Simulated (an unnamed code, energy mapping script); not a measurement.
# Spin model of EuZn2As2 from collinear orders, part 2 of 2

How strongly do the moments of EuZn2As2 couple under PBEsol+U (6 eV)? The plan is to run several orders and fit a Heisenberg model.

PBEsol with U = 6 eV on Eu f, ortho-atomic projectors; plane waves, U on orthogonalised atomic orbitals unless named otherwise, collinear spin, no spin–orbit coupling.

So far. Step 4 (Order 3: parallel, cell B of 10 atoms): The run ends ferromagnetic. For each magnetic atom its energy differs from the parallel run of the first cell by -0.26 meV, an error that one common reference would have brought in. Step 5 (Compensated +− start in cell B (10 atoms)): The run ends antiferromagnetic, 4.33 meV a magnetic atom above the parallel order of its cell (energies taken at zero occupation width, not the printed F).

**6. Parallel start in cell C (15 atoms)**

The parallel order again, as the reference for this cell.

File input.yaml:

```yaml
crystal:
  lattice:
    - [0.0, 0.0, -7.087597453]
    - [-1.0e-09, 7.286749994, 0.0]
    - [6.310510607, -3.643374997, 0.0]
  atoms:
    - { symbol: Eu, position: [0.0, 0.0, 0.0], spin: 7.0 }
    - { symbol: Eu, position: [0.0, 0.333333333, 0.666666667], spin: 7.0 }
    - { symbol: Eu, position: [0.0, 0.666666667, 0.333333333], spin: 7.0 }
    - { symbol: Zn, position: [0.63249327, 0.333333333, 0.333333334] }
    - { symbol: Zn, position: [0.63249327, 0.666666667, 0.0] }
    - { symbol: Zn, position: [0.63249327, 0.0, 0.666666667] }
    - { symbol: Zn, position: [0.36750673, 0.333333333, 0.0] }
    - { symbol: Zn, position: [0.36750673, 0.666666667, 0.666666666] }
    - { symbol: Zn, position: [0.36750673, 0.0, 0.333333333] }
    - { symbol: As, position: [0.26694687, 0.333333333, 0.333333334] }
    - { symbol: As, position: [0.26694687, 0.666666667, 0.0] }
    - { symbol: As, position: [0.26694687, 0.0, 0.666666667] }
    - { symbol: As, position: [0.73305313, 0.333333333, 0.0] }
    - { symbol: As, position: [0.73305313, 0.666666667, 0.666666666] }
    - { symbol: As, position: [0.73305313, 0.0, 0.333333333] }
magnetization:
  spin_polarized: true
kpoints:
  mp_grid: { grid: [6, 7, 7] }
hamiltonian:
  xc: pbesol
  hubbard:
    sites:
      - { species: Eu, l: f, u_eff: 6.0 }
      - { site: 0, l: f, u_eff: 6.0, starting_ns: [{ spin: up, occupation_matrix: eu1_major }, { spin: down, occupation_matrix: eu1_minor }] }
      - { site: 1, l: f, u_eff: 6.0, starting_ns: [{ spin: up, occupation_matrix: eu1_major }, { spin: down, occupation_matrix: eu1_minor }] }
      - { site: 2, l: f, u_eff: 6.0, starting_ns: [{ spin: up, occupation_matrix: eu1_major }, { spin: down, occupation_matrix: eu1_minor }] }
    projectors: ortho-atomic
    occupation_matrices:
      eu1_major:
        matrix:
          - [0.995, 0.0, 0.0, 0.0, 0.0, 0.0, 0.001]
          - [0.0, 0.992, 0.0, 0.0, -0.002, 0.0, 0.0]
          - [0.0, 0.0, 0.992, -0.002, 0.0, 0.0, 0.0]
          - [0.0, 0.0, -0.002, 0.992, 0.0, 0.0, 0.0]
          - [0.0, -0.002, 0.0, 0.0, 0.992, 0.0, 0.0]
          - [0.0, 0.0, 0.0, 0.0, 0.0, 0.995, 0.0]
          - [0.001, 0.0, 0.0, 0.0, 0.0, 0.0, 0.992]
      eu1_minor:
        matrix:
          - [0.002, 0.0, 0.0, 0.0, 0.0, 0.0, -0.001]
          - [0.0, 0.001, 0.0, 0.0, 0.0, 0.0, 0.0]
          - [0.0, 0.0, 0.001, 0.0, 0.0, 0.0, 0.0]
          - [0.0, 0.0, 0.0, 0.003, 0.0, 0.0, 0.0]
          - [0.0, 0.0, 0.0, 0.0, 0.003, 0.0, 0.0]
          - [0.0, 0.0, 0.0, 0.0, 0.0, 0.001, 0.0]
          - [-0.001, 0.0, 0.0, 0.0, 0.0, 0.0, 0.002]
scf:
  occupations: { method: fermi_dirac, width: 0.1 }
output:
  eigenvalues: true
```

The run is started by

```sh
dft run input.yaml --threads 8 --pin off --max-ram 61440MiB --backend cuda --events-out ev --progress --plain --runs-dir out --max-vram 78GiB
```

Numbers of over 12 decimals in the logs are rounded to 6 here.

What it wrote:

```text
[...]
Crystal: 15 atoms, lattice volume = 325.910 Å³
Basis set: ecut = 420 eV, 6335 PW (Γ)
Bands: 141, of which v1, the nominal top of the filled ones, is band 107 counted from 1 (106 counted from 0)
Symmetry: 36 space group operations
[...]
k-points: 40 of 294
[...]
Starting moments: Σ|m| = 21 μB on 3 of 15 sites
[...]
SCF iter  14: F=—  HF=-74566.013163 eV  |F-HF|=—  |Δ(HF+E_count)|=   9.88e-3  Δρ=8.66e-5 (↑5.11e-5 ↓8.66e-5)  dr2=2.78e-5  dr2_m=5.12e-6  M=20.987 μB ∫|m|=21.550 μB  β_m=0.56  ethr=2.59e-8  ⟨swp⟩=3.0  Hψ=23541  notcnv=0  defer=1185
[...]
SCF 1 converged in 18 iterations: F = -74566.013199 eV  dr2 = 9.76e-8
[...]
SCF converged after 18 iterations
[...]
Occupation matrices written to <dir>
```

Wall time 4.5 s (1 × NVIDIA GB200 with 8 threads of Arm Neoverse V2, shared host); peak memory 1.7 GiB.

The run ends ferromagnetic. For each magnetic atom its energy differs from the parallel run of the first cell by -0.52 meV, an error that one common reference would have brought in.

**7. Run 6 (uncompensated ++−; cell C, 15 atoms)**

This order reverses 4 of the 6 neighbours at 4.21 Å, 0 of the 2 neighbours at 7.09 Å and 0 of the 6 neighbours at 7.29 Å, counted for an average magnetic atom.

input.yaml, as its differences from that of step 6:

```diff
@@ -8,3 +8,3 @@
     - { symbol: Eu, position: [0.0, 0.333333333, 0.666666667], spin: 7.0 }
-    - { symbol: Eu, position: [0.0, 0.666666667, 0.333333333], spin: 7.0 }
+    - { symbol: Eu, position: [0.0, 0.666666667, 0.333333333], spin: -7.0 }
     - { symbol: Zn, position: [0.63249327, 0.333333333, 0.333333334] }
@@ -32,3 +32,3 @@
       - { site: 1, l: f, u_eff: 6.0, starting_ns: [{ spin: up, occupation_matrix: eu1_major }, { spin: down, occupation_matrix: eu1_minor }] }
-      - { site: 2, l: f, u_eff: 6.0, starting_ns: [{ spin: up, occupation_matrix: eu1_major }, { spin: down, occupation_matrix: eu1_minor }] }
+      - { site: 2, l: f, u_eff: 6.0, starting_ns: [{ spin: up, occupation_matrix: eu1_minor }, { spin: down, occupation_matrix: eu1_major }] }
     projectors: ortho-atomic
```

What it wrote:

```text
[...]
Crystal: 15 atoms, lattice volume = 325.910 Å³
Basis set: ecut = 420 eV, 6335 PW (Γ)
Bands: 141, of which v1, the nominal top of the filled ones, is band 107 counted from 1 (106 counted from 0)
Symmetry: 12 space group operations
[...]
k-points: 40 of 294
[...]
Starting moments: Σ|m| = 21 μB on 3 of 15 sites
[...]
SCF iter   7: F=—  HF=-74565.990615 eV  |F-HF|=—  |Δ(HF+E_count)|=    1.95e0  Δρ=1.38e-3 (↑1.36e-3 ↓1.38e-3)  dr2=2.43e-3  dr2_m=5.25e-3  M=6.995 μB ∫|m|=21.349 μB  β_m=0.77  ethr=1.80e-5  ⟨swp⟩=3.0  Hψ=24714  notcnv=0  defer=1545
[...]
SCF 1 converged in 15 iterations: F = -74565.998221 eV  dr2 = 1.51e-8
[...]
SCF converged after 15 iterations
[...]
Occupation matrices written to <dir>
```

It took 5 s on 1 × NVIDIA GB200 with 8 threads; peak memory 1.8 GiB.

The run ends ferrimagnetic, 4.73 meV a magnetic atom above the parallel order of its cell (energies taken at zero occupation width, not the printed F).

**8. Order 7: parallel, cell D of 10 atoms**

The parallel order again, as the reference for this cell.

File input.yaml:

```yaml
crystal:
  lattice:
    - [4.207007071, 0.0, 0.0]
    - [-2.103503536, 3.643374997, 0.0]
    - [0.0, 0.0, 14.175194906]
  atoms:
    - { symbol: Eu, position: [0.0, 0.0, 0.0], spin: 7.0 }
    - { symbol: Eu, position: [0.0, 0.0, 0.5], spin: 7.0 }
    - { symbol: Zn, position: [0.666666667, 0.333333333, 0.183753365] }
    - { symbol: Zn, position: [0.666666667, 0.333333333, 0.683753365] }
    - { symbol: Zn, position: [0.333333333, 0.666666667, 0.316246635] }
    - { symbol: Zn, position: [0.333333333, 0.666666667, 0.816246635] }
    - { symbol: As, position: [0.666666667, 0.333333333, 0.366526565] }
    - { symbol: As, position: [0.666666667, 0.333333333, 0.866526565] }
    - { symbol: As, position: [0.333333333, 0.666666667, 0.133473435] }
    - { symbol: As, position: [0.333333333, 0.666666667, 0.633473435] }
magnetization:
  spin_polarized: true
kpoints:
  mp_grid: { grid: [12, 12, 3] }
hamiltonian:
  xc: pbesol
  hubbard:
    sites:
      - { species: Eu, l: f, u_eff: 6.0 }
      - { site: 0, l: f, u_eff: 6.0, starting_ns: [{ spin: up, occupation_matrix: eu1_major }, { spin: down, occupation_matrix: eu1_minor }] }
      - { site: 1, l: f, u_eff: 6.0, starting_ns: [{ spin: up, occupation_matrix: eu1_major }, { spin: down, occupation_matrix: eu1_minor }] }
    projectors: ortho-atomic
    occupation_matrices:
      eu1_major:
        matrix:
          - [0.995, 0.0, 0.0, 0.0, 0.0, 0.0, 0.001]
          - [0.0, 0.992, 0.0, 0.0, -0.002, 0.0, 0.0]
          - [0.0, 0.0, 0.992, -0.002, 0.0, 0.0, 0.0]
          - [0.0, 0.0, -0.002, 0.992, 0.0, 0.0, 0.0]
          - [0.0, -0.002, 0.0, 0.0, 0.992, 0.0, 0.0]
          - [0.0, 0.0, 0.0, 0.0, 0.0, 0.995, 0.0]
          - [0.001, 0.0, 0.0, 0.0, 0.0, 0.0, 0.992]
      eu1_minor:
        matrix:
          - [0.002, 0.0, 0.0, 0.0, 0.0, 0.0, -0.001]
          - [0.0, 0.001, 0.0, 0.0, 0.0, 0.0, 0.0]
          - [0.0, 0.0, 0.001, 0.0, 0.0, 0.0, 0.0]
          - [0.0, 0.0, 0.0, 0.003, 0.0, 0.0, 0.0]
          - [0.0, 0.0, 0.0, 0.0, 0.003, 0.0, 0.0]
          - [0.0, 0.0, 0.0, 0.0, 0.0, 0.001, 0.0]
          - [-0.001, 0.0, 0.0, 0.0, 0.0, 0.0, 0.002]
scf:
  occupations: { method: fermi_dirac, width: 0.1 }
output:
  eigenvalues: true
```

What it wrote:

```text
[...]
Crystal: 10 atoms, lattice volume = 217.273 Å³
Basis set: ecut = 420 eV, 4193 PW (Γ)
Bands: 94, of which v1, the nominal top of the filled ones, is band 71 counted from 1 (70 counted from 0)
Symmetry: 24 space group operations
[...]
k-points: 50 of 432
[...]
Starting moments: Σ|m| = 14 μB on 2 of 10 sites
[...]
E_vpaw       = -1115.620176  (= ΣTr[D̂ρ^β])
  E_aug_tail   = -0.001279  (compensation charges beyond the density's cutoff)
  E_ewald      = -14654.694186
  E_core_change = 8.228797  (= ΣΔE_core)
  E_smearing   = -0.010594  (= −TS)
  E_closure    = -0.000000  (closes the sum)
  Σ components = -49710.675055   (vs F -49710.675055, Δ=0.00e0)
--- Specified on-site occupations, and those of the state reported ---
  electrons in the specified blocks: 13.9260 specified, 13.9209 found
[...]
--- Band table (eV; the first three rows and the last of 100) ---
[...]
Occupation matrices written to <dir>
[key lines of the parts left out:]
SCF converged after 20 iterations
```

Wall time 3.5 s (1 × NVIDIA GB200 with 8 threads); peak memory 1.5 GiB.

The run ends ferromagnetic. For each magnetic atom its energy differs from the parallel run of the first cell by -0.13 meV, an error that one common reference would have brought in.

**9. Compensated +− start in cell D (10 atoms)**

This order reverses 0 of the 6 neighbours at 4.21 Å, 2 of the 2 neighbours at 7.09 Å and 0 of the 6 neighbours at 7.29 Å, counted for an average magnetic atom.

input.yaml, as its differences from that of step 8:

```diff
@@ -7,3 +7,3 @@
     - { symbol: Eu, position: [0.0, 0.0, 0.0], spin: 7.0 }
-    - { symbol: Eu, position: [0.0, 0.0, 0.5], spin: 7.0 }
+    - { symbol: Eu, position: [0.0, 0.0, 0.5], spin: -7.0 }
     - { symbol: Zn, position: [0.666666667, 0.333333333, 0.183753365] }
@@ -26,3 +26,3 @@
       - { site: 0, l: f, u_eff: 6.0, starting_ns: [{ spin: up, occupation_matrix: eu1_major }, { spin: down, occupation_matrix: eu1_minor }] }
-      - { site: 1, l: f, u_eff: 6.0, starting_ns: [{ spin: up, occupation_matrix: eu1_major }, { spin: down, occupation_matrix: eu1_minor }] }
+      - { site: 1, l: f, u_eff: 6.0, starting_ns: [{ spin: up, occupation_matrix: eu1_minor }, { spin: down, occupation_matrix: eu1_major }] }
     projectors: ortho-atomic
```

What it wrote:

```text
[...]
Crystal: 10 atoms, lattice volume = 217.273 Å³
Basis set: ecut = 420 eV, 4193 PW (Γ)
Bands: 94, of which v1, the nominal top of the filled ones, is band 71 counted from 1 (70 counted from 0)
Symmetry: 12 space group operations
[...]
k-points: 50 of 432
[...]
Starting moments: Σ|m| = 14 μB on 2 of 10 sites
[...]
E_vpaw       = -1115.709454  (= ΣTr[D̂ρ^β])
  E_aug_tail   = -0.001280  (compensation charges beyond the density's cutoff)
  E_ewald      = -14654.694186
  E_core_change = 8.228797  (= ΣΔE_core)
  E_smearing   = -0.010434  (= −TS)
  E_closure    = -0.000000  (closes the sum)
  Σ components = -49710.676166   (vs F -49710.676166, Δ=0.00e0)
--- Specified on-site occupations, and those of the state reported ---
  electrons in the specified blocks: 13.9260 specified, 13.9216 found
[...]
--- Band table (eV; the first three rows and the last of 100) ---
[...]
Occupation matrices written to <dir>
[key lines of the parts left out:]
SCF converged after 13 iterations
```

The job ended after 2.6 s (1 × NVIDIA GB200 with 8 threads; peak memory 1.5 GiB).

The run ends antiferromagnetic, 0.60 meV a magnetic atom below the parallel order of its cell (energies taken at zero occupation width, not the printed F).

**10. Parallel start in cell E (15 atoms)**

The parallel order again, as the reference for this cell.

File input.yaml:

```yaml
crystal:
  lattice:
    - [4.207007071, 0.0, 0.0]
    - [-2.103503536, 3.643374997, 0.0]
    - [0.0, 0.0, 21.262792359]
  atoms:
    - { symbol: Eu, position: [0.0, 0.0, 0.0], spin: 7.0 }
    - { symbol: Eu, position: [0.0, 0.0, 0.333333333], spin: 7.0 }
    - { symbol: Eu, position: [0.0, 0.0, 0.666666667], spin: 7.0 }
    - { symbol: Zn, position: [0.666666667, 0.333333333, 0.122502243] }
    - { symbol: Zn, position: [0.666666667, 0.333333333, 0.455835577] }
    - { symbol: Zn, position: [0.666666667, 0.333333333, 0.78916891] }
    - { symbol: Zn, position: [0.333333333, 0.666666667, 0.21083109] }
    - { symbol: Zn, position: [0.333333333, 0.666666667, 0.544164423] }
    - { symbol: Zn, position: [0.333333333, 0.666666667, 0.877497757] }
    - { symbol: As, position: [0.666666667, 0.333333333, 0.244351043] }
    - { symbol: As, position: [0.666666667, 0.333333333, 0.577684377] }
    - { symbol: As, position: [0.666666667, 0.333333333, 0.91101771] }
    - { symbol: As, position: [0.333333333, 0.666666667, 0.08898229] }
    - { symbol: As, position: [0.333333333, 0.666666667, 0.422315623] }
    - { symbol: As, position: [0.333333333, 0.666666667, 0.755648957] }
magnetization:
  spin_polarized: true
kpoints:
  mp_grid: { grid: [12, 12, 2] }
hamiltonian:
  xc: pbesol
  hubbard:
    sites:
      - { species: Eu, l: f, u_eff: 6.0 }
      - { site: 0, l: f, u_eff: 6.0, starting_ns: [{ spin: up, occupation_matrix: eu1_major }, { spin: down, occupation_matrix: eu1_minor }] }
      - { site: 1, l: f, u_eff: 6.0, starting_ns: [{ spin: up, occupation_matrix: eu1_major }, { spin: down, occupation_matrix: eu1_minor }] }
      - { site: 2, l: f, u_eff: 6.0, starting_ns: [{ spin: up, occupation_matrix: eu1_major }, { spin: down, occupation_matrix: eu1_minor }] }
    projectors: ortho-atomic
    occupation_matrices:
      eu1_major:
        matrix:
          - [0.995, 0.0, 0.0, 0.0, 0.0, 0.0, 0.001]
          - [0.0, 0.992, 0.0, 0.0, -0.002, 0.0, 0.0]
          - [0.0, 0.0, 0.992, -0.002, 0.0, 0.0, 0.0]
          - [0.0, 0.0, -0.002, 0.992, 0.0, 0.0, 0.0]
          - [0.0, -0.002, 0.0, 0.0, 0.992, 0.0, 0.0]
          - [0.0, 0.0, 0.0, 0.0, 0.0, 0.995, 0.0]
          - [0.001, 0.0, 0.0, 0.0, 0.0, 0.0, 0.992]
      eu1_minor:
        matrix:
          - [0.002, 0.0, 0.0, 0.0, 0.0, 0.0, -0.001]
          - [0.0, 0.001, 0.0, 0.0, 0.0, 0.0, 0.0]
          - [0.0, 0.0, 0.001, 0.0, 0.0, 0.0, 0.0]
          - [0.0, 0.0, 0.0, 0.003, 0.0, 0.0, 0.0]
          - [0.0, 0.0, 0.0, 0.0, 0.003, 0.0, 0.0]
          - [0.0, 0.0, 0.0, 0.0, 0.0, 0.001, 0.0]
          - [-0.001, 0.0, 0.0, 0.0, 0.0, 0.0, 0.002]
scf:
  occupations: { method: fermi_dirac, width: 0.1 }
output:
  eigenvalues: true
```

What it wrote:

```text
[...]
Crystal: 15 atoms, lattice volume = 325.910 Å³
Basis set: ecut = 420 eV, 6317 PW (Γ)
Bands: 141, of which v1, the nominal top of the filled ones, is band 107 counted from 1 (106 counted from 0)
Symmetry: 36 space group operations
[...]
k-points: 38 of 288
[...]
Starting moments: Σ|m| = 21 μB on 3 of 15 sites
[...]
SCF iter  13: F=—  HF=-74566.013159 eV  |F-HF|=—  |Δ(HF+E_count)|=   2.23e-2  Δρ=7.09e-4 (↑7.09e-4 ↓9.24e-5)  dr2=1.05e-3  dr2_m=4.66e-4  M=20.987 μB ∫|m|=21.546 μB  β_m=0.52  ethr=2.52e-8  ⟨swp⟩=3.5  Hψ=27003  notcnv=0  defer=1118
[...]
SCF 1 converged in 20 iterations: F = -74566.012582 eV  dr2 = 1.27e-8
[...]
SCF converged after 20 iterations
[...]
Occupation matrices written to <dir>
```

Run time: 6.5 s. Hardware: 1 × NVIDIA GB200 with 8 threads; peak memory 1.7 GiB.

The run ends ferromagnetic. For each magnetic atom its energy differs from the parallel run of the first cell by -0.13 meV, an error that one common reference would have brought in.

**11. Uncompensated ++− start in cell E (15 atoms)**

This order reverses 0 of the 6 neighbours at 4.21 Å, 1.33 of the 2 neighbours at 7.09 Å and 0 of the 6 neighbours at 7.29 Å, counted for an average magnetic atom.

input.yaml, as its differences from that of step 10:

```diff
@@ -8,3 +8,3 @@
     - { symbol: Eu, position: [0.0, 0.0, 0.333333333], spin: 7.0 }
-    - { symbol: Eu, position: [0.0, 0.0, 0.666666667], spin: 7.0 }
+    - { symbol: Eu, position: [0.0, 0.0, 0.666666667], spin: -7.0 }
     - { symbol: Zn, position: [0.666666667, 0.333333333, 0.122502243] }
@@ -32,3 +32,3 @@
       - { site: 1, l: f, u_eff: 6.0, starting_ns: [{ spin: up, occupation_matrix: eu1_major }, { spin: down, occupation_matrix: eu1_minor }] }
-      - { site: 2, l: f, u_eff: 6.0, starting_ns: [{ spin: up, occupation_matrix: eu1_major }, { spin: down, occupation_matrix: eu1_minor }] }
+      - { site: 2, l: f, u_eff: 6.0, starting_ns: [{ spin: up, occupation_matrix: eu1_minor }, { spin: down, occupation_matrix: eu1_major }] }
     projectors: ortho-atomic
```

What it wrote:

```text
[...]
Crystal: 15 atoms, lattice volume = 325.910 Å³
Basis set: ecut = 420 eV, 6317 PW (Γ)
Bands: 141, of which v1, the nominal top of the filled ones, is band 107 counted from 1 (106 counted from 0)
Symmetry: 12 space group operations
[...]
k-points: 38 of 288
[...]
Starting moments: Σ|m| = 21 μB on 3 of 15 sites
[...]
SCF iter   5: F=—  HF=-74561.993155 eV  |F-HF|=—  |Δ(HF+E_count)|=    6.66e0  Δρ=4.02e-3 (↑3.18e-3 ↓4.02e-3)  dr2=8.63e-2  dr2_m=2.31e-2  M=6.996 μB ∫|m|=21.611 μB  β_m=0.30  ethr=4.53e-5  ⟨swp⟩=3.0  Hψ=24711  notcnv=0  defer=1470
[...]
SCF 1 converged in 14 iterations: F = -74566.013713 eV  dr2 = 4.87e-8
[...]
SCF converged after 14 iterations
[...]
Occupation matrices written to <dir>
```

Elapsed: 4.3 s, on 1 × NVIDIA GB200 with 8 threads; peak memory 1.7 GiB.

The run ends ferrimagnetic, 0.40 meV a magnetic atom below the parallel order of its cell (energies taken at zero occupation width, not the printed F).

**12. Mapping onto a Heisenberg model**

Each energy difference is a sum of couplings weighted by the pairs that the order reverses. A few near shells are fitted to the differences by least squares. Energies are those extrapolated to zero occupation width, not the free energies F.

Energies from the parallel order of the same cell:

```csv
order,atoms,energy (meV a magnetic atom),moments (μB),moments kept as typed,"opposed neighbours at 4.21, 7.09, 7.29 Å"
parallel in cell A,10,0.00,6.89,yes,"0, 0, 0"
compensated +− in cell A,10,3.84,6.89,yes,"4, 0, 4"
parallel in cell B,10,0.00,6.89,yes,"0, 0, 0"
compensated +− in cell B,10,4.33,6.89,yes,"4, 2, 4"
parallel in cell C,15,0.00,6.89,yes,"0, 0, 0"
uncompensated ++− in cell C,15,4.73,6.89,yes,"4, 0, 0"
parallel in cell D,10,0.00,6.89,yes,"0, 0, 0"
compensated +− in cell D,10,-0.60,6.90,yes,"0, 2, 0"
parallel in cell E,15,0.00,6.89,yes,"0, 0, 0"
uncompensated ++− in cell E,15,-0.40,6.89,yes,"0, 1.33, 0"
```

Couplings from the energies, with E = −Σ J e·e over ordered pairs:

```csv
pair,distance (Å),neighbours,J (meV)
Eu–Eu,4.21,6,0.659
Eu–Eu,7.09,2,0.0543
Eu–Eu,7.29,6,-0.111
Eu–Eu,8.24,12,-0.0339
```

These orders cannot tell some unfitted shells from fitted ones: the value at 4.21 Å holds J(4.21) + J(8.41) and the value at 7.29 Å holds J(7.29) − J(8.41); other unfitted shells add to the values wholly or in part. No temperature is drawn.

The script's first fit left out a shell that the energies need; these couplings were computed anew from the same energies.

Limits of this fit: some orders are gapless and others have a gap.

**13. What came out**

```yaml
lowest_order_tried: compensated +− in cell D
largest_fitted_value_a_combination_of_shells_eu_eu_at_4p21_a: 0.659 meV
```

In words: Of the orders tried, EuZn2As2 prefers the order “compensated +− in cell D” under PBEsol+U (6 eV), with 0 of 6 neighbours at 4.21 Å, 2 of 2 neighbours at 7.09 Å and 0 of 6 neighbours at 7.29 Å opposed. The margin is only 0.60 meV a magnetic atom, within reach of the numerical errors of such runs. The next opposed order lies only 0.20 meV higher, so the two are not resolved. The largest fitted value is 0.66 meV, at 4.21 Å. It is a combination of shells that these orders cannot split, so neither its size nor its sign can be laid on that pair alone. The orders also reverse pairs at 8.41 Å, which are not fitted, so the fitted values hold their part too. The 5 differences hold only 4 independent equations for a pair model, so the fit of 4 couplings has none to spare and its small miss tests the pair form alone. Moments change by under 0.1 % against the parallel run of the same cell, so their size stays put. With a near shell that the orders cannot separate, no temperature is given. The fit is in doubt: some orders are gapless and others have a gap. The couplings are then rough, the small ones most of all.

[Logs and program files are shortened in this print: banners, set-up blocks, solver, clock and traceback lines can be left out without a mark of their own.]

[Logs are printed without paths, hosts, clocks, repeated set-up lines and the standing remarks that a program may print on its own settings, such as how far it seeks lower states.]

[Hosts, paths, dates, database ids (printed as entryN), source tags and the programs' standing remarks are cut or masked in the printed files.]

[Where a cell is said to come from a database of computed structures, the database is the Materials Project.]
